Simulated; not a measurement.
# CdAg (Pm-3m): following an unstable mode, part 2 of 2

Which phase does CdAg (Pm-3m) fall into along its unstable mode, and how much energy does it gain?

DFT PBEsol, scalar-relativistic, plane waves, PAW; PAW set soft_1.

So far, highest frequency on the path or at a solved wavevector (cm⁻¹): step 2 (phonons on a q mesh) 160. Also lowest frequency on the path (cm⁻¹): step 2 -17.0.

## Step 5: Energy along the mode, all amplitudes (two of the runs are shown above)

An imaginary frequency means negative curvature, so the energy should fall and then rise again as anharmonic terms take over.

Numbers from this step:

| Item | Value |
| --- | --- |
| depth at the lowest point sampled | 0.254 meV/atom |
| largest atomic shift at that point | 0.08 Å |

Table of energy from the parent by largest atomic shift:

| largest atomic shift (Å) | energy from the parent (meV/atom) |
| --- | --- |
| 0.000 | 0 |
| 0.040 | -0.085 |
| 0.080 | -0.254 |
| 0.140 | -0.045 |
| 0.220 | 3.96 |
| 0.320 | 25.3 |

Displacement at unit largest shift by atom:

| atom | x (Å) | y (Å) | z (Å) | size |
| --- | --- | --- | --- | --- |
| Cd1 | 0.000 | -0.801 | 0.360 | 0.878 |
| Cd2 | 0.000 | 0.801 | -0.360 | 0.878 |
| Ag3 | 0.000 | 0.410 | -0.912 | 1.000 |
| Ag4 | 0.000 | -0.410 | 0.912 | 1.000 |

The lowest of the steps tried is at 0.08 Å, 0.254 meV/atom below the parent; the bottom of the well need not coincide with a step.

## Step 6: Relaxation from the frozen mode

Starting from the lowest point found, all atoms and the cell are let go, so that strain and other modes of the same symmetry can join in.

input.yaml

```yaml
crystal:
  lattice:
    - [-3.3099760441, 0.0, 0.0]
    - [0.0, -3.3099760441, -3.3099760441]
    - [0.0, -3.3099760441, 3.3099760441]
  atoms:
    - { symbol: Cd, position: [0.5, 0.0053329262, 0.5140253723] }
    - { symbol: Cd, position: [0.5, 0.4946670738, -0.0140253723] }
    - { symbol: Ag, position: [1.0, 0.5060740534, 0.4840254941] }
    - { symbol: Ag, position: [1.0, -0.0060740534, 0.0159745059] }
kpoints:
  mp_grid: { grid: [12, 10, 10] }
hamiltonian:
  xc: pbesol
  pseudopotentials: { kind: paw, paw: { folder: soft_1 }, xc_functional: pbe }
scf:
  occupations: { method: methfessel_paxton, width: 0.2 }
output:
  forces: true
  stress: true
  eigenvalues: true
relax:
  adjacent_minimum: "off"
  f_tol: 0.002
  max_steps: 120
  cell: { stress_tol: 0.03 }
```

Run with:

```sh
$ dft run input.yaml --threads 4 --pin off --max-ram 10240MiB --backend cpu --events-out ev --progress --plain --runs-dir out
```

Numbers of over 12 decimals in the logs are rounded to 6 here.

Log:

```text
[...]
Crystal: 4 atoms, lattice volume = 72.528 Å³
Basis set: ecut = 420 eV, 1459 PW (Γ), exchange–correlation on 48×64×64 points (8 copies of the dense FFT grid, shifted against one another)
Bands: 47, of which v1, the nominal top of the filled ones, is band 39 counted from 1 (38 counted from 0)
Symmetry: 4 space group operations
[...]
k-points: 364 of 1200
[...]
SCF iter   1: F=—  HF=-31414.934065 eV  |F-HF|=—  |Δ(HF+E_count)|=         —  Δρ=9.26e-2  dr2=7.35e0  ethr=3.10e-3  ⟨swp⟩=5.6  Hψ=54826  notcnv=0  defer=83
[...]
SCF iter   8: F=-31413.190251 eV  HF=-31413.190251 eV  |F-HF|=2.21e-8  |Δ(HF+E_count)|=   4.03e-8  S|Δr|=    0.00e0  Δρ=7.38e-6  dr2=4.75e-8  ethr=1.28e-10  ⟨swp⟩=9.7  Hψ=78341  notcnv=0
SCF 1 converged in 8 iterations: F = -31413.190251 eV  dr2 = 4.75e-8
[...]
relax step   1: F+E_penalty+E_count = -31413.19025074 eV  Δ(F+E_penalty+E_count) = +0.000e0 eV  max|allowed force component| = 3.560e-3 eV/Å  Δτ_max = 0.0000 Å  P = -0.099 GPa  Ω = 72.528 Å³  (8 SCF iters, dr2 threshold 1.00e-7 eV, accepted)
Crystal: 4 atoms, lattice volume = 72.356 Å³
Basis set: ecut = 420 eV, 1451 PW (Γ), exchange–correlation on 48×64×64 points (8 copies of the dense FFT grid, shifted against one another)
[...]
iter 1 solved again at ethr=4.00e-7 eV; its pass at ethr=3.10e-3 eV (dr2=3.12e-4 eV) is discarded
[...]
SCF iter   5: F=-31413.190880 eV  HF=-31413.190880 eV  |F-HF|=1.30e-8  |Δ(HF+E_count)|=   2.03e-8  S|Δr|=    0.00e0  Δρ=5.41e-6  dr2=2.56e-8  ethr=2.38e-10  ⟨swp⟩=4.4  Hψ=51334  notcnv=0
SCF 2 converged in 5 iterations: F = -31413.190880 eV  dr2 = 2.56e-8
relax step   2: F+E_penalty+E_count = -31413.19087972 eV  Δ(F+E_penalty+E_count) = -6.290e-4 eV  max|allowed force component| = 6.747e-3 eV/Å  Δτ_max = 0.0048 Å  P = +0.125 GPa  Ω = 72.356 Å³  energy of the carried Pulay correction = +5.675e-5 eV  (5 SCF iters, dr2 threshold 1.85e-7 eV, accepted)
Crystal: 4 atoms, lattice volume = 71.645 Å³
Basis set: ecut = 420 eV, 1411 PW (Γ), exchange–correlation on 48×64×64 points (8 copies of the dense FFT grid, shifted against one another)
[...]
SCF iter   7: F=-31413.192394 eV  HF=-31413.192394 eV  |F-HF|=3.70e-8  |Δ(HF+E_count)|=   4.42e-8  S|Δr|=    0.00e0  Δρ=8.26e-6  dr2=4.33e-8  ethr=2.23e-10  ⟨swp⟩=4.9  Hψ=53634  notcnv=0
SCF 3 converged in 7 iterations: F = -31413.192394 eV  dr2 = 4.33e-8
relax step   3: F+E_penalty+E_count = -31413.19239437 eV  Δ(F+E_penalty+E_count) = -1.515e-3 eV  max|allowed force component| = 3.700e-2 eV/Å  Δτ_max = 0.0549 Å  P = +1.086 GPa  Ω = 71.645 Å³  energy of the carried Pulay correction = +2.925e-4 eV  (7 SCF iters, dr2 threshold 1.74e-7 eV, accepted)
[... from here on, the SCF cycles and remarks between the steps are left out ...]
relax step   4: F+E_penalty+E_count = -31413.20821435 eV  Δ(F+E_penalty+E_count) = -1.582e-2 eV  max|allowed force component| = 5.158e-2 eV/Å  Δτ_max = 0.1248 Å  P = +1.909 GPa  Ω = 70.996 Å³  energy of the carried Pulay correction = +5.102e-4 eV  (7 SCF iters, dr2 threshold 4.00e-7 eV, accepted)
relax step   5: F+E_penalty+E_count = -31413.18071463 eV  Δ(F+E_penalty+E_count) = +2.750e-2 eV  max|allowed force component| = 4.021e-2 eV/Å  Δτ_max = 0.0963 Å  P = +2.289 GPa  Ω = 70.753 Å³  energy of the carried Pulay correction = +5.918e-4 eV  (7 SCF iters, dr2 threshold 4.00e-7 eV, rejected (line search))
relax step   6: F+E_penalty+E_count = -31413.21374307 eV  Δ(F+E_penalty+E_count) = -5.529e-3 eV  max|allowed force component| = 6.670e-2 eV/Å  Δτ_max = 0.0169 Å  P = -0.246 GPa  Ω = 72.533 Å³  energy of the carried Pulay correction = -1.632e-6 eV  (11 SCF iters, accepted)
relax step   7: F+E_penalty+E_count = -31413.21979368 eV  Δ(F+E_penalty+E_count) = -6.051e-3 eV  max|allowed force component| = 8.861e-3 eV/Å  Δτ_max = 0.0199 Å  P = +0.043 GPa  Ω = 72.284 Å³  energy of the carried Pulay correction = +8.045e-5 eV  (5 SCF iters, dr2 threshold 4.00e-7 eV, accepted)
relax step   8: F+E_penalty+E_count = -31413.21986914 eV  Δ(F+E_penalty+E_count) = -7.546e-5 eV  max|allowed force component| = 1.292e-3 eV/Å  Δτ_max = 0.0046 Å  P = -0.003 GPa  Ω = 72.320 Å³  energy of the carried Pulay correction = +6.868e-5 eV  (5 SCF iters, dr2 threshold 8.73e-8 eV, accepted)
relax step   9: F+E_penalty+E_count = -31413.21982887 eV  Δ(F+E_penalty+E_count) = +4.026e-5 eV  max|allowed force component| = 1.269e-3 eV/Å  Δτ_max = 0.0000 Å  P = -0.020 GPa  Ω = 72.320 Å³  stress off target by 3.62e-2 GPa  SCF on the basis re-selected at this cell (its energy is not comparable with the rows above)  (7 SCF iters)
relax step  10: F+E_penalty+E_count = -31413.21983623 eV  Δ(F+E_penalty+E_count) = -7.351e-6 eV  max|allowed force component| = 4.211e-4 eV/Å  Δτ_max = 0.0008 Å  P = -0.003 GPa  Ω = 72.308 Å³  energy of the carried Pulay correction = +3.516e-6 eV  (5 SCF iters, dr2 threshold 3.28e-9 eV, accepted)
[...]
SCF iter   5: F=-31413.219831 eV  HF=-31413.219831 eV  |F-HF|=3.64e-12  |Δ(HF+E_count)|=  7.28e-12  S|Δr|=    0.00e0  Δρ=6.12e-8  dr2=5.79e-12  ethr=1.00e-12  ⟨swp⟩=5.6  Hψ=60837  notcnv=0
SCF 11 converged in 5 iterations: F = -31413.219831 eV  dr2 = 5.79e-12
relax step  11: F+E_penalty+E_count = -31413.21983103 eV  Δ(F+E_penalty+E_count) = +5.195e-6 eV  max|allowed force component| = 4.163e-4 eV/Å  Δτ_max = 0.0000 Å  P = -0.003 GPa  Ω = 72.308 Å³  stress off target by 9.66e-3 GPa  SCF on the basis re-selected at this cell (its energy is not comparable with the rows above)  (5 SCF iters)
[...]
SCF converged after 5 iterations
[...]
Free energy (F): -31413.219831 eV
[...]
Internal energy: -31413.221921 eV  (E = F + TS)
E sigma→0 (E₀):  -31413.220354 eV
Entropy (-TS):   0.002090 eV (0.523 meV/atom)
Fermi energy:    17.063661 eV
[...]
--- Forces (eV/Å), atoms counted from 1 ---
  atom   1  Cd     0.00000000    -0.00011967     0.00012612
  atom   2  Cd     0.00000000     0.00011967    -0.00012612
  atom   3  Ag     0.00000000    -0.00041630     0.00039484
  atom   4  Ag     0.00000000     0.00041630    -0.00039484
  max |Σ_I F_I| component: 0.00e0 eV/Å
--- Stress (GPa, compression-positive) ---
       -0.009662       0.000000       0.000000
        0.000000      -0.000594       0.000815
        0.000000       0.000815       0.000787
  P = ⅓ Tr σ = -0.0032 GPa (-0.032 kbar)
--- Band table (eV; the first three rows and the last of 364) ---
  k-point 0: bands = [... 35 lower, 12.8285, 12.8859, 15.2503, 15.4389, 17.3409, 18.3052, 21.8594, 21.9031, ... 4 higher]
  k-point 1: bands = [... 35 lower, 12.8019, 12.8881, 14.7593, 15.4259, 18.0978, 18.3735, 21.5205, 21.6012, ... 4 higher]
  k-point 2: bands = [... 35 lower, 12.7326, 12.8936, 13.7485, 15.8891, 18.3387, 19.5240, 20.8828, 20.9812, ... 4 higher]
  k-point 363: bands = [... 35 lower, 13.1392, 15.7614, 15.7619, 15.9737, 15.9740, 18.7586, 18.7592, 19.3291, ... 4 higher]
--- Relaxed structure (9 steps of the walk, 8 accepted, 2 SCFs on fresh bases) ---
  F+E_penalty+E_count = -31413.21983103 eV   max|allowed force component| = 4.163e-4 eV/Å   (the final SCF, on the basis selected at the relaxed cell)
  cell:  # Å, volume = 72.3082 Å³
    - [-3.076064, 0.0, 0.0]
    - [0.0, -3.383370, -3.383117]
    - [0.0, -3.474119, 3.473865]
  atoms:
    - { symbol: Cd, position: [0.5, 5.974704976874357e-7, 0.555671] }
    - { symbol: Cd, position: [0.5, 0.499999, -0.055671] }
    - { symbol: Ag, position: [1.0, 0.500000, 0.438645] }
    - { symbol: Ag, position: [1.0, -4.6551596784294436e-7, 0.061355] }
```

It took 1.7 min on 4 threads of Intel Xeon Platinum 8488C (Sapphire Rapids), shared host; peak memory 1.1 GiB.

The steps of the relaxation:

| step | energy less that of the first step (eV) | largest force component (eV/Å) | pressure (GPa) | volume (Å³) |
| --- | --- | --- | --- | --- |
| 1 | 0.0000 | 0.0036 | -0.10 | 72.53 |
| 2 | -0.0006 | 0.0067 | 0.13 | 72.36 |
| 3 | -0.0021 | 0.0370 | 1.09 | 71.65 |
| 4 | -0.0180 | 0.0516 | 1.91 | 71.00 |
| 5 | 0.0095 | 0.0402 | 2.29 | 70.75 |
| 6 | -0.0235 | 0.0667 | -0.25 | 72.53 |
| 7 | -0.0295 | 0.0089 | 0.04 | 72.28 |
| 8 | -0.0296 | 0.0013 | 0.00 | 72.32 |
| 9* | -0.0296 | 0.0013 | -0.02 | 72.32 |
| 10 | -0.0296 | 0.0004 | 0.00 | 72.31 |
| 11* | -0.0296 | 0.0004 | 0.00 | 72.31 |

Relaxation steps marked * repeat the geometry before them on a plane-wave basis chosen anew for their cell, so energy and pressure can jump there. Relaxation step 5 was tried and not accepted.

The run keeps the 4 symmetry operations that it works with, so distortions that break them were not tested.

| cell as run | before | after | change |
| --- | --- | --- | --- |
| a (Å) | 3.310 | 3.076 | -7.1 % |
| b (Å) | 4.681 | 4.785 | +2.2 % |
| c (Å) | 4.681 | 4.913 | +5.0 % |
| volume (Å³/atom) | 18.13 | 18.08 | -0.3 % |

The atoms that moved most (Å, as changes of fractional coordinates times the final cell):

| atom | dx | dy | dz | length |
| --- | --- | --- | --- | --- |
| Ag4 | 0.000 | -0.178 | 0.137 | 0.225 |
| Ag3 | 0.000 | 0.178 | -0.137 | 0.225 |
| Cd2 | 0.000 | 0.127 | -0.163 | 0.206 |
| Cd1 | 0.000 | -0.127 | 0.163 | 0.206 |

Numbers from this step:

| Property | Result |
| --- | --- |
| pressure | -0.003156 GPa |
| volume per atom | 18.08 Å³ |

The distorted start has space group P2/m; the relaxation ends in Pmma.

## Step 7: The new phase in its own primitive cell

The relaxed structure is symmetrised, reduced to its primitive cell and relaxed tightly, as its phonons need.

input.yaml, the sections that differ from step 6:

```yaml
crystal:
  lattice:
    - [4.7846289307, 0.0, 0.0]
    - [0.0, 3.0760644994, 0.0]
    - [0.0, 0.0, 4.9129665646]
  atoms:
    - { symbol: Cd, position: [0.75, 0.5, 0.1943291187] }
    - { symbol: Cd, position: [0.25, 0.5, 0.8056708813] }
    - { symbol: Ag, position: [0.25, 0.0, 0.3113553068] }
    - { symbol: Ag, position: [0.75, 0.0, 0.6886446932] }
kpoints:
  mp_grid: { grid: [10, 14, 8] }
relax:
  adjacent_minimum: "off"
  f_tol: 0.001
  max_steps: 60
  cell: { stress_tol: 0.01 }
# hamiltonian, scf, output: as in step 6
```

Log:

```text
[...]
Crystal: 4 atoms, lattice volume = 72.308 Å³
Basis set: ecut = 420 eV, 1409 PW (Γ), exchange–correlation on 64×48×72 points (8 copies of the dense FFT grid, shifted against one another)
Bands: 47, of which v1, the nominal top of the filled ones, is band 39 counted from 1 (38 counted from 0)
Symmetry: 8 space group operations
[...]
k-points: 240 of 1120
[...]
--- Relaxed structure (5 steps of the walk, 5 accepted, 1 SCFs on fresh bases) ---
[...]
cell:  # Å, volume = 72.3188 Å³
    - [4.785613, 0.0, 0.0]
    - [0.0, 3.056503, 0.0]
    - [0.0, 0.0, 4.944117]
  atoms:
    - { symbol: Cd, position: [0.75, 0.5, 0.191677] }
    - { symbol: Cd, position: [0.25, 0.5, 0.808323] }
    - { symbol: Ag, position: [0.25, 0.0, 0.314228] }
    - { symbol: Ag, position: [0.75, 0.0, 0.685772] }
[key lines of the parts left out:]
SCF converged after 6 iterations
Free energy (F): -31413.204361 eV
Fermi energy:    17.029211 eV
P = ⅓ Tr σ = 0.0025 GPa (0.025 kbar)
```

Wall time 34 s (4 threads); peak memory 0.86 GiB.

Step by step:

| step | energy less that of the first step (eV) | largest force component (eV/Å) | pressure (GPa) | volume (Å³) |
| --- | --- | --- | --- | --- |
| 1 | 0.0000 | 0.0028 | 0.06 | 72.31 |
| 2 | -0.0003 | 0.0056 | -0.06 | 72.39 |
| 3 | -0.0005 | 0.0026 | 0.08 | 72.27 |
| 4 | -0.0005 | 0.0008 | 0.02 | 72.31 |
| 5 | -0.0005 | 0.0005 | 0.00 | 72.32 |
| 6* | -0.0005 | 0.0005 | 0.00 | 72.32 |

Relaxation steps marked * repeat the geometry before them on a plane-wave basis chosen anew for their cell, so energy and pressure can jump there.

Forces are held to the 8 operations that the run works with; a distortion that breaks them can't arise in this run.

| conventional cell, symmetrised | before | after | change |
| --- | --- | --- | --- |
| a (Å) | 4.785 | 4.786 | +0.0 % |
| b (Å) | 3.076 | 3.057 | -0.6 % |
| c (Å) | 4.913 | 4.944 | +0.6 % |
| volume (Å³/atom) | 18.08 | 18.08 | +0.0 % |

The atoms that moved most (Å, as changes of fractional coordinates times the final cell):

| atom | dx | dy | dz | length |
| --- | --- | --- | --- | --- |
| Ag3 | 0.000 | 0.000 | 0.014 | 0.014 |
| Ag4 | 0.000 | 0.000 | -0.014 | 0.014 |
| Cd1 | 0.000 | 0.000 | -0.013 | 0.013 |
| Cd2 | 0.000 | 0.000 | 0.013 | 0.013 |

This step gave:

```
pressure : 0.002511 GPa
```

The largest force component left is 0.46 meV/Å and the pressure is 0.003 GPa, within the tolerances set. The cell now holds 18.08 Å³/atom.

## Step 8: Modes of the new phase, k-mesh 10×14×8

A relaxed structure may still be a saddle point, so its zone-centre modes are computed. No field response is asked, since the mesh shows no gap.

input.yaml, the sections that differ from step 7:

```yaml
crystal:
  lattice:
    - [4.7856126548, 0.0, 0.0]
    - [0.0, 3.0565031004, 0.0]
    - [0.0, 0.0, 4.9441174226]
  atoms:
    - { symbol: Cd, position: [0.75, 0.5, 0.1916768253] }
    - { symbol: Cd, position: [0.25, 0.5, 0.8083231747] }
    - { symbol: Ag, position: [0.25, 0.0, 0.3142282087] }
    - { symbol: Ag, position: [0.75, 0.0, 0.6857717913] }
output:
  eigenvalues: true
phonons:
  method: dfpt
# kpoints, hamiltonian, scf: as in step 7
# relax: removed
```

Log:

```text
zone centre: on kpoints.mp_grid the ground state, and the responses unless they are solved on pairs of k-points, stand on 240 of the mesh's 1120 k-points, reduced under 4 symmetry operations, with k and −k counted as one. Each operation leaves every solved displacement unchanged or reverses it
[...]
Crystal: 4 atoms, lattice volume = 72.319 Å³
Basis set: ecut = 420 eV, 1413 PW (Γ), exchange–correlation on 64×48×72 points (8 copies of the dense FFT grid, shifted against one another)
Bands: 47, of which v1, the nominal top of the filled ones, is band 39 counted from 1 (38 counted from 0)
Symmetry: 8 space group operations
k-points: 240 of 1120 (irreducible under 4 space group operations, time reversal used)
[...]
SCF iter   1: F=—  HF=-31414.975114 eV  |F-HF|=—  |Δ(HF+E_count)|=         —  Δρ=9.38e-2  dr2=7.60e0  ethr=3.10e-3  ⟨swp⟩=5.8  Hψ=36303  notcnv=0  defer=63
[...]
SCF iter  13: F=-31413.204361 eV  HF=-31413.204361 eV  |F-HF|=3.64e-12  |Δ(HF+E_count)|=  1.09e-11  S|Δr|=    0.00e0  Δρ=2.52e-8  dr2=5.40e-13  ethr=1.00e-12  ⟨swp⟩=5.0  Hψ=39116  notcnv=0
SCF 1 converged in 13 iterations: F = -31413.204361 eV  dr2 = 5.40e-13
[...]
DFPT response loops at Γ: preconditioner auto → Kerker (q_TF=auto, 2.763 Å⁻¹) (partly filled bands, converged f_vac=0.000); β = 1.00, the filter's whole step (`scf.mixing.beta` (0.50) is not read by the response loops under this deck's `scf.mixing.preconditioner`; to damp them name `kerker` or `kerker_dos`, under which they read `scf.mixing.beta`, and type it under 1.00, their step now; both keys bind the ground state too); Broyden in place of MSR1
SCF converged after 13 iterations
[...]
Free energy (F): -31413.204361 eV
[...]
Internal energy: -31413.205375 eV  (E = F + TS)
E sigma→0 (E₀):  -31413.204615 eV
Entropy (-TS):   0.001014 eV (0.253 meV/atom)
Fermi energy:    17.029210 eV
[...]
--- Band table (eV; the first three rows and the last of 240) ---
  k-point 0: bands = [... 35 lower, 12.8375, 12.9004, 15.2454, 15.4127, 17.2029, 18.2908, 21.8391, 21.8866, ... 4 higher]
  k-point 1: bands = [... 35 lower, 12.7992, 12.9037, 14.4667, 15.5113, 18.2135, 18.4546, 21.3442, 21.4255, ... 4 higher]
  k-point 2: bands = [... 35 lower, 12.7078, 12.9111, 13.2989, 16.1820, 18.3617, 19.8744, 20.4224, 20.9466, ... 4 higher]
  k-point 239: bands = [... 35 lower, 13.1524, 15.7879, 15.7879, 16.0172, 16.0172, 18.7768, 18.7768, 19.3662, ... 4 higher]
--- Phonons (Γ-DFPT): 6 representative perturbations + reference, on 240 of 1120 k-points (Σ response iterations 18) ---
  k mesh reduced under 4 symmetry operations, with k and −k counted as one. Each operation leaves every solved displacement unchanged or reverses it
  ASR residual: 4.106e-5 → 0.000e0 eV/Å²; symmetrization residual: 3.990e-5 eV/Å²
  ASR residual per site (eV/Å²): 2.22e-5 2.22e-5 4.11e-5 4.11e-5
  Γ frequencies (cm⁻¹): 0.00 0.00 0.00 54.37 59.31 82.29 85.28 112.98 127.02 139.21 156.87 161.64
  non-analytic LO–TO correction: not included (Born effective charges unavailable; polar crystals: no LO–TO splitting at Γ)
```

Wall time 84 s (4 threads); peak memory 2.2 GiB.

This step gave:

* sum-rule residual before enforcement: 4.11e-5 eV/Å²
* point group: mmm
* highest optical mode at the zone centre (no LO-TO term): 161.6 cm⁻¹
* lowest optical zone-centre mode: 54.37 cm⁻¹

Patterns of degenerate modes are one choice out of their space. The modes at Γ (shares of kinetic energy by element, %):

| mode | frequency (cm⁻¹) | symmetry | Cd % | Ag % |
| --- | --- | --- | --- | --- |
| 1 | 0.0 | acoustic | 51 | 49 |
| 2 | 0.0 | acoustic | 51 | 49 |
| 3 | 0.0 | acoustic | 51 | 49 |
| 4 | 54.4 | Ag | 48 | 52 |
| 5 | 59.3 | B2g | 46 | 54 |
| 6 | 82.3 | B3g | 99 | 1 |
| 7 | 85.3 | B3g | 1 | 99 |
| 8 | 113.0 | B2u | 49 | 51 |
| 9 | 127.0 | B3u | 49 | 51 |
| 10 | 139.2 | B1u | 49 | 51 |
| 11 | 156.9 | Ag | 52 | 48 |
| 12 | 161.6 | B2g | 54 | 46 |

Displacements in mode 4 (54.4 cm⁻¹), the largest set to 1:
```
Cd1  0.00  0.00  0.93
Cd2  0.00  0.00 -0.93
Ag3  0.00  0.00 -1.00
Ag4  0.00  0.00  1.00
```

Displacements in mode 11 (156.9 cm⁻¹), the largest set to 1:
```
Cd1  0.00  0.00  1.00
Cd2  0.00  0.00 -1.00
Ag3  0.00  0.00  0.97
Ag4  0.00  0.00 -0.97
```

Before it was imposed, the acoustic sum rule was missed by 4.1e-5 eV/Å². Small misses are needed for a sound result but don't prove that mesh and cutoff are converged. The lowest optical mode is real, 54.4 cm⁻¹.

## Step 9: The phases reached

The phases reached along the modes that were followed are set side by side.

Energies are those of the first relaxation, on the mesh of the frozen mode; space group, volume and gap are those of the last relaxation. Phases, by row:

| mode frozen in | space group | energy from parent (meV/atom) | volume (Å³/atom) | gap on mesh (eV) | lowest zone-centre optical mode (cm⁻¹) | largest shift (Å) |
| --- | --- | --- | --- | --- | --- | --- |
| parent | Pm-3m | 0 | 18.13 | 0 | – | – |
| q = (0, -0.5, -0.5), 17i cm⁻¹ | Pmma | -7.69 | 18.08 | 0 | 54.4 | 0.302 |
| q = (0, -0.5, -0.5), 17i cm⁻¹ | Cmmm | -2.97 | 18.12 | 0 | -22.7 | 0.184 |
| q = (0, -0.5, -0.5), 17i cm⁻¹ | Pmma | -7.69 | 18.08 | 0 | 54.4 | 0.301 |

## Step 10: Outcome

```yaml
unstable_mode_of_the_parent: q = (0, -0.5, -0.5), 17i cm⁻¹
depth_at_the_lowest_point_sampled: 0.254 meV/atom
largest_atomic_shift_at_that_point: 0.08 Å
space_group_reached_within_0p01_a: Pmma
energy_gained_over_the_parent_first_relaxation_on_the_mesh_of_the_frozen_mode: 7.69 meV/atom
volume_per_atom_phase_reached: 18.1 Å³
lowest_optical_zone_centre_mode_phase_reached: 54.4 cm⁻¹
highest_optical_mode_at_the_zone_centre_no_lo_to_term_phase_reached: 162 cm⁻¹
```

Along this mode the structure falls into Pmma, 7.69 meV/atom below the parent. At the parent's cell the well is 0.254 meV/atom deep on the steps tried, with its lowest point at a shift of 0.08 Å. Relaxing atoms and cell changes the gain by +7.44 meV/atom against the lowest step (energies at zero smearing). Most of the total comes from this relaxation. The new phase has no imaginary mode at the zone centre of its cell; other wavevectors were not checked. How so shallow a well moves with the k mesh was not tested. Of the 3 patterns followed to their end from this parent, this one reaches the lowest energy. Each path keeps the symmetry of its pattern, so a lower phase may lie along a pattern not tried. With no gap, or one that is small against the smearing, the frequencies hang on the k mesh and the smearing, most of all near Kohn anomalies. The phonon runs are without spin polarisation, although the cell has an odd electron count. The PAW files were made for PBE and serve the other functionals too. A phonon run warned that its eigensolver left some bands unconverged in a pass.

[Logs are printed without paths, hosts, clocks, repeated set-up lines and the standing remarks that a program may print on its own settings, such as how far it seeks lower states.]

[Hosts, paths, dates, database ids (printed as entryN), source tags and the programs' standing remarks are cut or masked in the printed files.]
